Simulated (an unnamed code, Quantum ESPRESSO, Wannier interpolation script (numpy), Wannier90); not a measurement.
# VS2: Hall conductivities by two programs, part 2 of 2

The same cell of VS2 goes through two programs. Which numbers are robust?

unnamed code, and Quantum ESPRESSO with Wannier90; PBE, plane waves, spinors with spin–orbit coupling; Wannier interpolation.

So far. Step 4 (Sums over the zone): On the meshes from coarse to fine the spin Hall component z:xy at 300 K reads 18, 9 and 10 (hbar/e) S/cm. The value is small, and the last step changes it by about 1. Step 5 (SCF on spinors, Quantum ESPRESSO): The largest moment ends at 0.69 μB, far under the largest typed one.

## Step 8: Wannier90

Level of this step: PBE plane-wave DFT on spinors with spin-orbit coupling, PseudoDojo norm-conserving fully relativistic potentials; Wannier functions (Wannier90).

Wannier90 first disentangles the subspace, then fixes the gauge.

Contents of w.win:

```
num_wann = 28
num_bands = 44
exclude_bands = 1-8
dis_win_max = 19.97
dis_froz_max = 10.9
dis_num_iter = 200
dis_conv_tol = 1e-7
dis_mix_ratio = 0.8
num_iter = 200
conv_tol = 1e-6
conv_window = 4
num_print_cycles = 50
guiding_centres = true
spinors = true
spn_formatted = true
write_u_matrices = true
begin projections
f=0.000000,0.000000,0.000000:s;d
f=0.743907,0.743907,0.743907:s;p
f=0.256093,0.256093,0.256093:s;p
end projections
begin unit_cell_cart
ang
 1.63427494 0.94354908 6.14134212
 -1.63427494 0.94354908 6.14134212
 0.00000000 -1.88709815 6.14134212
end unit_cell_cart
begin atoms_frac
V 0.00000000 0.00000000 0.00000000
S 0.74390663 0.74390663 0.74390663
S 0.25609337 0.25609337 0.25609337
end atoms_frac
mp_grid = 5 5 5
begin kpoints
 0.0000000000 0.0000000000 0.0000000000
 0.0000000000 0.0000000000 0.2000000000
 0.0000000000 0.0000000000 0.4000000000
 ... (the rest of the uniform mesh)
end kpoints
```

Started as:

```
> OMP_NUM_THREADS=1 mpirun -n 4 wannier90.x w > wannier90.out
```

The log of the run:

```text
[excerpt: banners, tables of k-points and intermediate centres left out]
                                    SYSTEM
                                    ------
                              Lattice Vectors (Ang)
                    a_1     1.634275   0.943549   6.141342
                    a_2    -1.634275   0.943549   6.141342
                    a_3     0.000000  -1.887098   6.141342
                   Unit Cell Volume:      56.82038  (Ang^3)
                        Reciprocal-Space Vectors (Ang^-1)
                    b_1     1.922316   1.109850   0.341032
[...]
 All done: wannier90 exiting
```

This step gave:

```
gauge-invariant spread : 31.73 Å²
diagonal spread        : 0.02401 Å²
off-diagonal spread    : 5.956 Å²
total spread           : 37.71 Å²
```

Interpolated by postw90 (geninterp) along a path through the zone, the model misses the run's bands near the Fermi energy by 10 meV r.m.s. (46 meV at most).

## Step 9: Interpolation on dense meshes

The same sums are made on Wannier90's model.

A script takes Wannier90's subspace and gauge as they are, with no iterations of its own, and reads the exact spin matrices. Pairs of states closer than 0.02 eV are damped in the spin and orbital sums (the key broadening serves the optics alone). Meshes are rounded to multiples of the Wannier mesh, and the results are averaged over the point group, which imposes its zeros and equalities. Vectors are given as (σ_yz, σ_zx, σ_xy). The axis is that of the majority spin, which the programs print as a positive magnetization (up less down electrons); the magnetic moment of electrons points against their spin, so papers that count along it give the other sign.

Contents of berry.in:

```
seed = w
model = wannier90
reduce_mesh = true
fermi_energy = 7.90078
temperature = 300
threads = 4
electrons = 17
moments = 0.000 0.000 0.695  0.000 -0.000 -0.047  0.000 -0.000 -0.047
meshes = 30 30 30  60 60 60  90 90 90
outer_window = -6.67 19.97
frozen_window = -6.67 10.9
broadening = 0.1
plane = -0.5 -0.5 -0.0  1 0 0  0 1 0
plane_points = 61
node_window = 0.2
node_mesh = 14
```

Started as:

```
> python berry.py berry.in
```

The log of the run:

```text
Wannier interpolation of Berry-phase quantities

 bands 44, functions 28, k-points 125 (5 5 5), neighbours 8
 states in the outer window: 36 to 42; frozen: 22 to 25
 subspace: Omega_I = 31.7320 A^2 [...]; least singular value of the projections 2.23e-01; [...]; share on the trial orbitals 0.9815
 total spread 37.7120 A^2
   n      centre (A)                     spread (A^2)
   1    0.0000    0.0000    0.0000     4.2913
   2    0.0000    0.0000    0.0000     4.4711
   3    0.0000    0.0000    0.0000     0.8933
   4    0.0000    0.0000    0.0000     0.9647
   5    0.0000    0.0000    0.0000     0.8802
   6    0.0000    0.0000    0.0000     0.9371
[...]
sums are averaged over 12 operations of the point group (6 with time reversal)
 Fermi level of the model for 17 electrons at 300 K: 7.8594 eV (-41 meV from the typed one)
 model ready after 7 s

 anomalous Hall conductivity at the Fermi level (S/cm)
   mesh            T = 0: yz          zx          xy    |  T: yz          zx          xy       seconds   points summed
   30   30   30          0.0         0.0       -58.1  |         0.0         0.0       -84.8      10.7     27000
   60   60   60          0.0         0.0      -121.5  |         0.0         0.0      -112.9       9.5     23625
   90   90   90          0.0         0.0       -85.1  |         0.0         0.0      -108.2      28.6     72500
 mesh 30 30 30: spin Hall z:xy x:yz y:zx      11.4     -52.7      -0.8; orbital    -848.0      -4.2    2126.5; Nernst   0.000   0.000   1.070
 mesh 60 60 60: spin Hall z:xy x:yz y:zx       1.0     -43.7      -1.0; orbital    -852.6      -4.2    2140.9; Nernst   0.000   0.000   1.302
 mesh 90 90 90: spin Hall z:xy x:yz y:zx       2.7     -42.9      -1.0; orbital    -851.4      -4.2    2137.9; Nernst   0.000   0.000   1.439
 largest part removed by the averaging on the shifted mesh 30 30 30 (noise of model and mesh): ahc 2, shc 18, ohc 20

 at the Fermi level, T = 300 K: states below 17.000, density of states 1.313 /eV a cell
 anomalous Nernst conductivity yz zx xy (A/(m K)):     0.000     0.000     1.439
 plasma energies xx yy zz (eV):    2.912    2.912    0.655
 spin moment of the model (muB):    0.000    0.000    0.731
 orbital moment about the atoms (muB):   0.0000   0.0000  -0.0109
 spin Hall conductivity ((hbar/e) S/cm); rows current, columns field
   x        -5.5        0.0        0.0
             0.0        5.5      -42.9
             0.0        1.0        0.0
   y         0.0        5.5       42.9
             5.5        0.0        0.0
            -1.0        0.0        0.0
   z         0.0        2.7        0.0
            -2.7        0.0        0.0
             0.0        0.0        0.0
 orbital (atom-centred) Hall conductivity ((hbar/e) S/cm); rows current, columns field
   x        56.9        0.0        0.0
             0.0      -56.9       -4.2
             0.0    -2137.9        0.0
   y         0.0      -56.9        4.2
           -56.9        0.0        0.0
          2137.9        0.0        0.0
   z         0.0     -851.4        0.0
           851.4        0.0        0.0
             0.0        0.0        0.0
[...]
curvature map on 61 x 61 points: largest |Omega| x y z (A^2)        0.5        0.9       14.8

 touching points of neighbouring bands within 0.2 eV: 3 found (3 s; the search isn't exhaustive)
    k (fractional)              lower band  E-EF (eV)  Chern number
   0.2314   0.2314   0.2314       16       0.135       -1
   0.2395   0.2395   0.2395       17       0.146       +1
  -0.2395  -0.2395  -0.2395       17       0.146       -1

 done after 63 s
```

Run time: 64 s. Hardware: 4 threads; peak memory 0.43 GiB.

Counting electrons on the dense mesh moves the Fermi energy by -41 meV from the typed one; the mesh and smearing of the self-consistent run and the miss of the model all enter. All sums of the script use the moved value.

The model follows the run's bands within 1.5 eV of the Fermi energy to 10 meV r.m.s. and 46 meV at worst, inside the 50 and 400 meV that were set as limits.

On the meshes from coarse to fine the Hall conductivity along the spin axis at 300 K reads -85, -113 and -108 S/cm. The last step changes it by about 4 %.

On the meshes from coarse to fine the spin Hall component z:xy at 300 K reads 11, 1 and 3 (hbar/e) S/cm. The value is small, and the last step changes it by about 2.

## Step 10: Side by side

Potentials: norm-conserving in the unnamed code, norm-conserving in Quantum ESPRESSO (the same PseudoDojo files). Cutoffs 910 and 966 eV, self-consistent meshes 8×8×8 and 8×8×8, smearing 0.05 and 0.05 eV.

```csv
quantity,unnamed code,Quantum ESPRESSO
Hall conductivity along the spin axis (S/cm),-104,-108
Nernst conductivity along the spin axis (A/(m K)),1.51,1.44
spin Hall conductivity ((hbar/e) S/cm),10,3
"miss along the path near the Fermi energy, r.m.s. (eV)",0.009584,0.01
```

The runs together. Table of anomalous Hall conductivity by shift of the Fermi energy, zero at the neutral filling:

```csv
shift of the Fermi energy (eV),unnamed code (S/cm),Quantum ESPRESSO (S/cm)
-1.50,-104,-115
-1.40,-22.3,-36.9
-1.35,5.4,-10.5
-1.25,-0.6,-11.9
-1.20,-25.7,-34.7
-1.10,-90.4,-87.7
-1.00,-110,-99
-0.95,-69.1,-69.4
-0.85,7.9,4.4
-0.75,32,34
-0.70,58.5,58.1
-0.60,73.8,79.8
-0.55,75.6,80.8
-0.45,83.1,89.2
-0.35,69.9,72.4
-0.30,53,47.6
-0.20,71,74.2
-0.10,48.7,44.5
-0.05,-9.9,-16.1
0.00,-104,-108
0.05,-215,-213
0.10,-291,-284
0.20,-190,-78.9
0.30,-100,-38.4
0.35,-63.3,-63.6
0.45,21.8,-15.1
0.55,532,513
0.60,507,506
0.70,386,397
0.75,208,231
0.85,-16.9,-19.2
0.95,-47.1,-43.7
1.00,-79.1,-67.9
1.10,-30.1,-20.8
1.20,-14.1,-2.9
1.25,-32.8,-20.4
1.35,-525,-510
1.40,-609,-627
1.50,-137,-144
```

## Step 11: A check by hand

The volume an atom is 18.94 Å³, and its cube root, d = 2.67 Å, serves as a length scale. One conductance quantum over that length gives (e²/h)/d = 3.874×10⁻⁵ S / 2.67×10⁻⁸ cm = 1451 S/cm. The computed -108 S/cm is -0.07 of that. For a sample with a resistivity of 50 μΩ cm (σ = 2×10⁴ S/cm, a value assumed for the example) the Hall angle would be -108/20000 = -0.54 %.

## Step 12: Results

```json
{
  "Hall conductivity along the spin axis, the unnamed code": "-104 S/cm",
  "Hall conductivity along the spin axis, Quantum ESPRESSO": "-108 S/cm",
  "spin Hall conductivity, the unnamed code": "10 (hbar/e) S/cm",
  "spin Hall conductivity, Quantum ESPRESSO": "3 (hbar/e) S/cm"
}
```

In words: The Hall conductivities, -104 and -108, differ by 3.7 % of the larger, which lies inside the last mesh step of the sums (4.7), so no difference between the programs is shown. At the Fermi energy the spin Hall values are small in both programs, 10 and 3. In doubt for the unnamed code: the spin Hall value (on the coarsest mesh the averaging over the point group removed a part that isn't small against it). A shift of the Fermi energy by ±0.1 eV moves the largest component of the unnamed-code model between -291 and 48.7 S/cm, so doping, disorder or another functional can change it much. Leaving out the off-diagonal position elements (the tight-binding limit) moves the Hall vector by 0.77 %. The Nernst value follows the slope of the Hall curve: the Mott formula on that slope gives 1.5 A/(m K) against 1.5 from the full integral. In doubt for Quantum ESPRESSO: the spin Hall value (on the coarsest mesh the averaging over the point group removed a part that isn't small against it). Over the scan the two curves (xy) lie furthest apart at a shift of 0.25 eV (-115 against 85.4), which is 32 % of the larger curve's peak. Both models are summed by one script on like meshes, so this tests the states and the Wannier functions, not the sum. The spin operators differ too: projected for the unnamed code, exact for Quantum ESPRESSO. postw90, at 0 K, on coarse meshes and at the typed Fermi energy (+41 meV from the one used above), gives a Hall vector of (0, 0, -247) S/cm on 20×20×20 and a spin Hall component z:xy of -74.7 on 20×20×20; sums at 0 K on such meshes scatter widely, and this one lies far from the dense value. The self-consistent runs give net moments of 0.72 and 0.72 μB a cell. In the results only the spin Hall component with the spin along the moments is given; where spin–orbit splittings are small, it also hangs on the damping of close pairs (0.02 eV here). Only the intrinsic part is computed; wherever there are carriers, scattering adds side-jump and skew parts of either sign. The moments ended far under the typed ones, so the state and its Hall response may hang strongly on the settings. The cell comes from a database of computed structures and need not be a phase that has been made.

[Logs and program files are shortened in this print: banners, set-up blocks, solver, clock and traceback lines can be left out without a mark of their own.]

[Logs are printed without paths, hosts, clocks, repeated set-up lines and the standing remarks that a program may print on its own settings, such as how far it seeks lower states.]

[Hosts, paths, dates, database ids (printed as entryN), source tags and the programs' standing remarks are cut or masked in the printed files.]

[Where a cell is said to come from a database of computed structures, the database is the Materials Project.]

[Lattice constants of own cells that a recipe calls measured were typed without a cited source.]

[This study's Quantum ESPRESSO runs used version 7.5.]
